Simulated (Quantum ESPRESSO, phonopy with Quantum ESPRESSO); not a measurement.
# CaSe (Fm-3m): a volume series of phonon spectra, part 5 of 8

Which modes of CaSe drive its thermal expansion?

Experimental results on record:
- heat capacity C_P per formula unit 48.1 J/mol/K near room temperature (given in “High-Throughput Prediction of Finite-Temperature Properties using the Quasi-Harmonic Approximation”, 2016, arXiv:1603.06924)

Quantum ESPRESSO 7.5; DFT LDA, scalar-relativistic, plane waves, GBRV ultrasoft pseudopotentials.

So far. Step 4 (Self-consistent run): On a basis chosen for the relaxed cell the pressure is 0.0060 GPa, small enough for phonons. Step 5 (Born charges and dielectric tensor): The Born charges sum to zero within 0.0084 e; the rest is removed before use. Acoustic frequencies in this log differ from zero by the error of the sum rule, which ph.x does not impose.

The database entry behind the starting cell differs from later determinations by our own check (0.1 to 0.3 % short, probably kX units), so it need not match the best structure at ambient conditions.

## Step 6: Forces on a displaced cell

One atom (for the harmonic constants) or a pair of atoms (for the cubic ones) is moved by a few hundredths of an ångström; the forces on all atoms give a column of force constants. The threshold is tight because the forces are small.

System of this step: CaSe. It takes space group Imm2 (No. 44, orthorhombic). The conventional cell has a = 8.191 Å, b = 11.583 Å, c = 8.191 Å, α = 90.00°, β = 90.00°, γ = 90.00°. Nearest to Ca lie 6 Se at 2.88 to 2.91 Å. Nearest to Ca lie 6 Se at 2.90 Å. Ca has 6 Se at 2.90 Å nearest. Nearest to Se lie 6 Ca at 2.90 Å. Farther neighbours and most contacts between anions are not listed.

disp-00001.in reads:

```
 &control
    calculation='scf',
    prefix='x',
    outdir='./tmp',
    pseudo_dir='./pseudo',
    tprnfor=.true.,
    disk_io='none',
 /
 &system
    ibrav=0,
    nat=16,
    ntyp=2,
    ecutwfc=30.0,
    ecutrho=180.0,
    occupations='fixed',
    nbnd=66,
 /
 &electrons
    conv_thr=1.0d-11,
    mixing_beta=0.7,
    electron_maxstep=100,
 /
ATOMIC_SPECIES
 Ca     40.0780  Ca.upf
 Se     78.9710  Se.upf
CELL_PARAMETERS angstrom
     0.000000000    5.791560108    5.791560108
     5.791560108    0.000000000    5.791560108
     5.791560108    5.791560108    0.000000000
ATOMIC_POSITIONS crystal
 Ca     0.002441853   0.000000000   0.000000000
 Ca     0.500000000   0.000000000   0.000000000
 Ca     0.000000000   0.500000000   0.000000000
 Ca     0.500000000   0.500000000   0.000000000
 Ca     0.000000000   0.000000000   0.500000000
 Ca     0.500000000   0.000000000   0.500000000
 Ca     0.000000000   0.500000000   0.500000000
 Ca     0.500000000   0.500000000   0.500000000
 Se     0.250000000   0.250000000   0.250000000
 Se     0.750000000   0.250000000   0.250000000
 Se     0.250000000   0.750000000   0.250000000
 Se     0.750000000   0.750000000   0.250000000
 Se     0.250000000   0.250000000   0.750000000
 Se     0.750000000   0.250000000   0.750000000
 Se     0.250000000   0.750000000   0.750000000
 Se     0.750000000   0.750000000   0.750000000
K_POINTS automatic
 3 3 3 0 0 0
```

Run with:

```bash
$ OMP_NUM_THREADS=1 mpirun -n 4 pw.x -nk 4 -in disp-00001.in > disp-00001.out
```

Log:

```text
[banner, memory and clock lines left out]
Program PWSCF v.7.5

     Message from routine setup:
     using ibrav=0 with symmetry is DISCOURAGED, use correct ibrav instead

     G-vector sticks info

     bravais-lattice index     =            0
     lattice parameter (alat)  =      15.4778  a.u.
     unit-cell volume          =    2621.8830 (a.u.)^3
     number of atoms/cell      =           16
     number of atomic types    =            2
     number of electrons       =       128.00
     number of Kohn-Sham states=           66
     kinetic-energy cutoff     =      30.0000  Ry
     charge density cutoff     =     180.0000  Ry
     scf convergence threshold =      1.0E-11
     mixing beta               =       0.7000
     number of iterations used =            8  plain     mixing
     Exchange-correlation= SLA  PZ   NOGX NOGC
                           (   1   1   0   0   0   0   0)

     celldm(1)=  15.477807  celldm(2)=   0.000000  celldm(3)=   0.000000
     celldm(4)=   0.000000  celldm(5)=   0.000000  celldm(6)=   0.000000

     crystal axes: (cart. coord. in units of alat)
               a(1) = (   0.000000   0.707107   0.707107 )
               a(2) = (   0.707107   0.000000   0.707107 )
               a(3) = (   0.707107   0.707107   0.000000 )

     reciprocal axes: (cart. coord. in units 2 pi/alat)
               b(1) = ( -0.707107  0.707107  0.707107 )
               b(2) = (  0.707107 -0.707107  0.707107 )
               b(3) = (  0.707107  0.707107 -0.707107 )

     PseudoPot. # 1 for Ca read from file:
     ./pseudo/Ca.upf
     Pseudo is Ultrasoft + core correction, Zval = 10.0
     Using radial grid of  845 points,  6 beta functions with:
                l(1) =   0
                l(2) =   0
                l(3) =   1
                l(4) =   1
                l(5) =   2
                l(6) =   2
     Q(r) pseudized with  8 coefficients,  rinner =    1.500   1.500   1.500
                                                       1.500   1.500

     PseudoPot. # 2 for Se read from file:
     ./pseudo/Se.upf
     Pseudo is Ultrasoft + core correction, Zval =  6.0
     Using radial grid of  877 points,  6 beta functions with:
                l(1) =   0
                l(2) =   0
                l(3) =   1
                l(4) =   1
                l(5) =   2
                l(6) =   2
     Q(r) pseudized with  8 coefficients,  rinner =    1.300   1.300   1.300
                                                       1.300   1.300

     atomic species   valence    mass     pseudopotential
     Ca               10.00    40.07800     Ca( 1.00)
     Se                6.00    78.97100     Se( 1.00)

      4 Sym. Ops. (no inversion) found

   Cartesian axes

     site n.     atom                  positions (alat units)
         1        Ca     tau(   1) = (   0.0000000   0.0017267   0.0017267  )
         2        Ca     tau(   2) = (   0.0000000   0.3535534   0.3535534  )
         3        Ca     tau(   3) = (   0.3535534   0.0000000   0.3535534  )
         4        Ca     tau(   4) = (   0.3535534   0.3535534   0.7071068  )
         5        Ca     tau(   5) = (   0.3535534   0.3535534   0.0000000  )
         6        Ca     tau(   6) = (   0.3535534   0.7071068   0.3535534  )
         7        Ca     tau(   7) = (   0.7071068   0.3535534   0.3535534  )
         8        Ca     tau(   8) = (   0.7071068   0.7071068   0.7071068  )
         9        Se     tau(   9) = (   0.3535534   0.3535534   0.3535534  )
        10        Se     tau(  10) = (   0.3535534   0.7071068   0.7071068  )
        11        Se     tau(  11) = (   0.7071068   0.3535534   0.7071068  )
        12        Se     tau(  12) = (   0.7071068   0.7071068   1.0606602  )
        13        Se     tau(  13) = (   0.7071068   0.7071068   0.3535534  )
        14        Se     tau(  14) = (   0.7071068   1.0606602   0.7071068  )
        15        Se     tau(  15) = (   1.0606602   0.7071068   0.7071068  )
        16        Se     tau(  16) = (   1.0606602   1.0606602   1.0606602  )

     number of k points=     8
                       cart. coord. in units 2pi/alat
        k(    1) = (   0.0000000   0.0000000   0.0000000), wk =   0.0740741
        k(    2) = (   0.2357023   0.2357023  -0.2357023), wk =   0.2962963
        k(    3) = (   0.4714045   0.0000000  -0.0000000), wk =   0.1481481
        k(    4) = (  -0.0000000  -0.4714045   0.4714045), wk =   0.1481481
        k(    5) = (   0.2357023   0.2357023   0.2357023), wk =   0.2962963
        k(    6) = (   0.0000000   0.4714045  -0.0000000), wk =   0.2962963
        k(    7) = (  -0.4714045   0.0000000  -0.4714045), wk =   0.5925926
        k(    8) = (   0.0000000   0.4714045   0.4714045), wk =   0.1481481

     Dense  grid:   106907 G-vectors     FFT dimensions: (  72,  72,  72)

     Smooth grid:    58119 G-vectors     FFT dimensions: (  54,  54,  54)

     Initial potential from superposition of free atoms

     starting charge     127.9617, renormalised to     128.0000
     Starting wfcs are  112 randomized atomic wfcs

     per-process dynamical memory:   113.2 Mb

     Self-consistent Calculation

     iteration #  1     ecut=    30.00 Ry     beta= 0.70
     Davidson diagonalization with overlap
     ethr =  1.00E-02,  avg # of iterations =  2.0

     Threshold (ethr) on eigenvalues was too large:
     Diagonalizing with lowered threshold

     Davidson diagonalization with overlap
     ethr =  2.80E-04,  avg # of iterations =  2.0

     total energy              =    -947.16344025 Ry
     estimated scf accuracy    <       0.31968920 Ry

     iteration #  2     ecut=    30.00 Ry     beta= 0.70
     Davidson diagonalization with overlap
     ethr =  2.50E-04,  avg # of iterations =  3.0

     total energy              =    -947.23435675 Ry
     estimated scf accuracy    <       0.06258782 Ry

     iteration #  3     ecut=    30.00 Ry     beta= 0.70
     Davidson diagonalization with overlap
     ethr =  4.89E-05,  avg # of iterations =  3.2

     total energy              =    -947.24741312 Ry
     estimated scf accuracy    <       0.00151993 Ry

     iteration #  4     ecut=    30.00 Ry     beta= 0.70
     Davidson diagonalization with overlap
     ethr =  1.19E-06,  avg # of iterations =  5.5

     total energy              =    -947.24787132 Ry
     estimated scf accuracy    <       0.00068424 Ry

     iteration #  5     ecut=    30.00 Ry     beta= 0.70
     Davidson diagonalization with overlap
     ethr =  5.35E-07,  avg # of iterations =  4.4

     total energy              =    -947.24806208 Ry
     estimated scf accuracy    <       0.00000626 Ry

     iteration #  6     ecut=    30.00 Ry     beta= 0.70
     Davidson diagonalization with overlap
     ethr =  4.89E-09,  avg # of iterations =  8.0

     total energy              =    -947.24807732 Ry
     estimated scf accuracy    <       0.00000629 Ry

     iteration #  7     ecut=    30.00 Ry     beta= 0.70
     Davidson diagonalization with overlap
     ethr =  4.89E-09,  avg # of iterations =  2.2

     total energy              =    -947.24807852 Ry
     estimated scf accuracy    <       0.00000024 Ry

     iteration #  8     ecut=    30.00 Ry     beta= 0.70
     Davidson diagonalization with overlap
     ethr =  1.86E-10,  avg # of iterations =  5.5

     total energy              =    -947.24807866 Ry
     estimated scf accuracy    <       0.00000005 Ry

     iteration #  9     ecut=    30.00 Ry     beta= 0.70
     Davidson diagonalization with overlap
     ethr =  3.62E-11,  avg # of iterations =  4.9

     total energy              =    -947.24807867 Ry
     estimated scf accuracy    <          7.8E-09 Ry

     iteration # 10     ecut=    30.00 Ry     beta= 0.70
     Davidson diagonalization with overlap
     ethr =  6.07E-12,  avg # of iterations =  4.4

     total energy              =    -947.24807867 Ry
     estimated scf accuracy    <          3.5E-10 Ry

     iteration # 11     ecut=    30.00 Ry     beta= 0.70
     Davidson diagonalization with overlap
     ethr =  2.71E-13,  avg # of iterations =  6.5

     total energy              =    -947.24807867 Ry
     estimated scf accuracy    <          9.2E-11 Ry

     iteration # 12     ecut=    30.00 Ry     beta= 0.70
     Davidson diagonalization with overlap
     ethr =  1.00E-13,  avg # of iterations =  2.5

     End of self-consistent calculation

          k = 0.0000 0.0000 0.0000 (  7391 PWs)   bands (ev):

   -32.7424 -32.7321 -32.7320 -32.7320 -32.7319 -32.7287 -32.7287 -32.7285
   -14.1530 -14.1529 -14.1529 -14.1529 -14.1042 -14.1042 -14.1041 -14.0347
   -14.0347 -14.0347 -14.0347 -14.0346 -14.0346 -13.9991 -13.9991 -13.9991
   -13.9991 -13.9991 -13.9990 -13.9990 -13.9990 -13.9888 -13.9888 -13.9888
    -5.6525  -5.0044  -5.0039  -5.0034  -4.8203  -4.8202  -4.8198  -4.8194
     2.8508   2.8509   2.8509   2.8510   3.7332   3.7332   3.7332   5.0754
     5.0758   5.0759   5.0761   5.0761   5.0761   5.0762   5.0762   5.4392
     5.4392   5.4394   5.4394   5.4395   5.4397   6.4423   6.4423   6.4424
     8.1467   8.1467

          k = 0.2357 0.2357-0.2357 (  7297 PWs)   bands (ev):

   -32.7398 -32.7346 -32.7312 -32.7312 -32.7311 -32.7295 -32.7295 -32.7294
   -14.1301 -14.1300 -14.1300 -14.1131 -14.0982 -14.0981 -14.0980 -14.0449
   -14.0445 -14.0440 -14.0311 -14.0258 -14.0258 -14.0258 -14.0194 -14.0192
   -14.0188 -14.0080 -14.0080 -14.0080 -13.9965 -13.9965 -13.9914 -13.9914
    -5.4626  -5.0502  -4.9600  -4.9591  -4.9590  -4.8676  -4.8667  -4.8666
     3.2149   3.2150   3.2153   3.5102   3.7487   3.7488   3.7489   4.7982
     4.7990   4.8021   4.8297   4.8328   4.8334   5.1397   5.1590   5.1595
     5.1596   5.3268   5.3316   5.3402   5.3431   5.3477   5.9864   5.9864
     8.9516   8.9553

          k = 0.4714 0.0000-0.0000 (  7259 PWs)   bands (ev):

[...]
8.4928   9.3624

          k =-0.0000-0.4714 0.4714 (  7290 PWs)   bands (ev):

[...]
9.4862   9.4863

          k = 0.2357 0.2357 0.2357 (  7297 PWs)   bands (ev):

[...]
8.9522   8.9538

          k = 0.0000 0.4714-0.0000 (  7259 PWs)   bands (ev):

[...]
8.4927   9.3623

          k =-0.4714 0.0000-0.4714 (  7290 PWs)   bands (ev):

[...]
9.4836   9.4889

          k = 0.0000 0.4714 0.4714 (  7290 PWs)   bands (ev):

   -32.7363 -32.7346 -32.7346 -32.7312 -32.7311 -32.7295 -32.7295 -32.7294
   -14.1016 -14.1015 -14.0984 -14.0982 -14.0913 -14.0838 -14.0838 -14.0707
   -14.0695 -14.0519 -14.0519 -14.0389 -14.0389 -14.0225 -14.0224 -14.0139
   -14.0131 -14.0131 -14.0130 -14.0085 -14.0085 -14.0070 -14.0069 -13.9909
    -5.2206  -5.1337  -5.1331  -4.9604  -4.9585  -4.8692  -4.8689  -4.8674
     3.6414   3.6444   3.6842   3.6872   3.7812   3.8856   3.8862   4.1902
     4.2080   4.4553   4.4554   4.9092   4.9114   4.9558   4.9581   5.1160
     5.1161   5.1283   5.3331   5.3333   5.4944   5.5055   5.5667   5.5697
     9.4861   9.4863

     highest occupied, lowest unoccupied level (ev):     6.4424    8.1467

!    total energy              =    -947.24807867 Ry
     estimated scf accuracy    <          2.6E-12 Ry

     The total energy is the sum of the following terms:
     one-electron contribution =    -216.63366554 Ry
     hartree contribution      =     150.39175853 Ry
     xc contribution           =    -329.63655726 Ry
     ewald contribution        =    -551.36961440 Ry

     convergence has been achieved in  12 iterations

     Forces acting on atoms (cartesian axes, Ry/au):

     atom    1 type  1   force =     0.00000000   -0.00288515   -0.00288515
     atom    2 type  1   force =    -0.00000000    0.00069881    0.00069881
     atom    3 type  1   force =     0.00056775   -0.00001725    0.00013093
     atom    4 type  1   force =    -0.00056775    0.00013093   -0.00001725
     atom    5 type  1   force =     0.00056775    0.00013093   -0.00001725
     atom    6 type  1   force =    -0.00056775   -0.00001725    0.00013093
     atom    7 type  1   force =     0.00000000   -0.00043676   -0.00043676
     atom    8 type  1   force =     0.00000000    0.00042262    0.00042262
     atom    9 type  2   force =    -0.00000012    0.00000780    0.00000780
     atom   10 type  2   force =    -0.00000589    0.00007007    0.00007007
     atom   11 type  2   force =     0.00000000    0.00087165    0.00006785
     atom   12 type  2   force =     0.00000000    0.00007195    0.00080593
     atom   13 type  2   force =     0.00000000    0.00006785    0.00087165
     atom   14 type  2   force =     0.00000000    0.00080593    0.00007195
     atom   15 type  2   force =     0.00000589    0.00007007    0.00007007
     atom   16 type  2   force =     0.00000012    0.00000780    0.00000780

     Total force =     0.004752     Total SCF correction =     0.000006
     Message from routine punch:
     Nothing written, as per user request (disk_io='none')
```

Run time: 1.8 min. Hardware: 4 MPI ranks of Arm Neoverse N1, shared host.

Numbers from this step:

```
gap on the k-mesh : 1.704 eV
```

Force by atom:

```tsv
atom	x (eV/Å)	y (eV/Å)	z (eV/Å)	size
Ca1	0.000	-0.074	-0.074	0.105
Ca2	0.000	0.018	0.018	0.025
Ca3	0.015	0.000	0.003	0.015
Ca4	-0.015	0.003	0.000	0.015
Ca5	0.015	0.003	0.000	0.015
Ca6	-0.015	0.000	0.003	0.015
Ca7	0.000	-0.011	-0.011	0.016
Ca8	0.000	0.011	0.011	0.015
Se9	0.000	0.000	0.000	0.000
Se10	0.000	0.002	0.002	0.003
Se11	0.000	0.022	0.002	0.022
Se12	0.000	0.002	0.021	0.021
Se13	0.000	0.002	0.022	0.022
Se14	0.000	0.021	0.002	0.021
Se15	0.000	0.002	0.002	0.003
Se16	0.000	0.000	0.000	0.000
```

At this level the gap is 1.70 eV on the k-mesh of the self-consistent run, which can miss the band edges.

## Step 7: Forces on a displaced cell

One atom (for the harmonic constants) or a pair of atoms (for the cubic ones) is moved by a few hundredths of an ångström; the forces on all atoms give a column of force constants. The threshold is tight because the forces are small.

disp-00002.in, as its differences from disp-00001.in of step 6:

```diff
@@ -30,3 +30,3 @@
 ATOMIC_POSITIONS crystal
- Ca     0.002441853   0.000000000   0.000000000
+ Ca     0.000000000   0.000000000   0.000000000
  Ca     0.500000000   0.000000000   0.000000000
@@ -38,3 +38,3 @@
  Ca     0.500000000   0.500000000   0.500000000
- Se     0.250000000   0.250000000   0.250000000
+ Se     0.252441853   0.250000000   0.250000000
  Se     0.750000000   0.250000000   0.250000000
```

Run with:

```bash
$ OMP_NUM_THREADS=1 mpirun -n 4 pw.x -nk 4 -in disp-00002.in > disp-00002.out
```

Log:

```text
[banner, memory and clock lines left out]
Program PWSCF v.7.5

     Message from routine setup:
     using ibrav=0 with symmetry is DISCOURAGED, use correct ibrav instead

     G-vector sticks info

     bravais-lattice index     =            0
     lattice parameter (alat)  =      15.4778  a.u.
     unit-cell volume          =    2621.8830 (a.u.)^3
     number of atoms/cell      =           16
     number of atomic types    =            2
     number of electrons       =       128.00
[...]
atom    1 type  1   force =     0.00000091    0.00000751    0.00000751
     atom    2 type  1   force =     0.00000242    0.00006992    0.00006992
     atom    3 type  1   force =    -0.00000000    0.00080426    0.00007305
[...]
atom   15 type  2   force =    -0.00000000   -0.00007394   -0.00007394
     atom   16 type  2   force =     0.00000000    0.00022797    0.00022797

     Total force =     0.004536     Total SCF correction =     0.000001
     Message from routine punch:
     Nothing written, as per user request (disk_io='none')
[key lines of the parts left out:]
!    total energy              =    -947.24807791 Ry
convergence has been achieved in  14 iterations
```

Wall time 1.8 min (4 MPI ranks); 7.3 min of CPU time.

## Step 8: Phonons, V/V0 1

This step: DFT LDA, scalar-relativistic, plane waves, GBRV ultrasoft pseudopotentials (phonopy with Quantum ESPRESSO 4.10.0 / 7.5).

Elapsed: 1.8 min, on 8 threads; 14 min of CPU time.

This step gave:

- point group: m-3m
- highest frequency: 267.4 cm⁻¹
- Debye temperature from the second moment: 308 K
- lowest frequency on the path: 0 cm⁻¹
- zero-point energy: 0.05858 eV/cell
- Γ frequencies: 0, 0, 0, 191.5, 191.5, 191.5 cm⁻¹ (negative: imaginary)

Phonopy, LO-TO term from ph.x's tensors. Phonon branches along the path, in cm⁻¹:

```tsv
point	branch 1	branch 2	branch 3	branch 4	branch 5	branch 6
Γ	0	0	0	192	192	267
halfway	69	69	139	200	200	223
X	83	83	123	198	198	210
halfway	87	98	121	195	201	211
U	99	115	126	185	210	212
jump to K	99	115	126	185	210	212
halfway	79	108	132	163	205	250
Γ	0	0	0	192	192	267
halfway	83	83	114	181	181	265
L	127	127	162	164	164	262
halfway	115	116	144	174	192	238
W	107	107	132	184	209	209
halfway	92	107	119	193	202	211
X	83	83	123	198	198	210
```

The phonon branches as a text plot (rows in cm⁻¹):

```
    262 |**                      *******************
    251 |  **                   *                   **
    240 |    *                **                      *
    228 |                   **                         *
    217 |     **          **                            **
    206 |       *********** *****                       *********
    195 |*******  *******        ********             **     ****
    184 |                **        ***   ****        *  *****
    173 |                  *     **          ***  ******
    162 |                   **  *               *****
    150 |       **          ****               *    **
    139 |     **  *        *                 **       ***
    128 |          ***    *   ***               *****    ****
    117 |    *        ***** **              *  *     ***    *****
    106 |               *  ***  ***                     **** *
     95 |              ****   **           * **             ****
     84 |  **     ******        ***         *                 ***
     72 |     ****                 **
     61 |    *                   ****    ***
     50 |
     39 | ***                      ***   **
     28 |                            *  *
     17 | *
      6 |*                            **
         Γ           X  U|K            Γ         L        W     X
```

Harmonic. Thermo, by row:

```tsv
T (K)	F_vib (meV/atom)	S (J/mol-atom/K)	C_V (J/mol-atom/K)
0	29.29	0	0
50	28.9	2.897	7.109
100	25.31	11.1	16.47
150	17.54	18.65	20.46
200	6.23	24.8	22.24
250	-7.98	29.88	23.15
300	-24.6	34.15	23.68
350	-43.27	37.82	24
400	-63.72	41.04	24.21
450	-85.74	43.9	24.36
500	-109.2	46.48	24.47
550	-133.9	48.81	24.55
600	-159.7	50.95	24.61
650	-186.7	52.92	24.66
700	-214.6	54.75	24.7
750	-243.4	56.46	24.73
800	-273.1	58.05	24.75
850	-303.5	59.56	24.77
900	-334.8	60.97	24.79
950	-366.7	62.31	24.81
1000	-399.3	63.59	24.82
```

The modes has structure finer than the step of the table below, so its rows give means over 10 cm⁻¹, whole bins alone (the curve runs from -10 to 285 cm⁻¹). Peaks (cm⁻¹: height): Ca 112.6: 0.0105, 199.9: 0.0425, 229.6: 0.0186, 238.9: 0.0196, 248.1: 0.0190; Se 121.9: 0.0511, 144.1: 0.0366, 199.9: 0.0152.

Phonopy on the run's constants, 17x17x17 mesh, Gaussian sigma 2.1 cm⁻¹. Modes against wavenumber; means over each step; values in 1/cm⁻¹/cell:

```tsv
wavenumber (cm⁻¹)	Ca	Se
0	1.9e-5	4.1e-5
10	1.4e-6	5.3e-6
20	1.9e-4	3.8e-4
30	2.8e-4	5.8e-4
40	6.7e-4	0.00141
50	0.00103	0.00226
60	0.00164	0.00377
70	0.00269	0.00660
80	0.00533	0.0139
90	0.00863	0.0239
100	0.00948	0.0292
110	0.00956	0.0353
120	0.00759	0.0455
130	0.00390	0.0271
140	0.00508	0.0291
150	0.00341	0.0199
160	0.0106	0.00361
170	0.0243	0.00685
180	0.0306	0.00954
190	0.0329	0.0115
200	0.0391	0.0138
210	0.0270	0.00714
220	0.0165	0.00188
230	0.0153	0.00111
240	0.0151	0.00126
250	0.0151	0.00177
260	0.0127	0.00225
270	0.00127	4.3e-4
280	0	0
```

No LO-TO term. The modes at Γ (shares of kinetic energy by element, %):

```tsv
mode	frequency (cm⁻¹)	symmetry	Ca %	Se %
1	0.0	T1u	34	66
2	0.0	T1u	34	66
3	0.0	T1u	34	66
4	191.5	T1u	66	34
5	191.5	T1u	66	34
6	191.5	T1u	66	34
```

Displacements in mode 4 (191.5 cm⁻¹), the largest set to 1:
```
Ca1  0.00  0.76  1.00
Se2  0.00 -0.39 -0.51
```

No mode is imaginary beyond numerical noise along the path.

The time given is that of the 2 pw.x runs on displaced cells behind this step.

[end of part 5 of 8]

[Logs are printed without paths, hosts, clocks, repeated set-up lines and the standing remarks that a program may print on its own settings, such as how far it seeks lower states.]

[Hosts, paths, dates, database ids (printed as entryN), source tags and the programs' standing remarks are cut or masked in the printed files.]

[A step with changed settings may run another functional than the one named; its input shows which.]

[Of the runs on displaced cells, only some may be shown.]
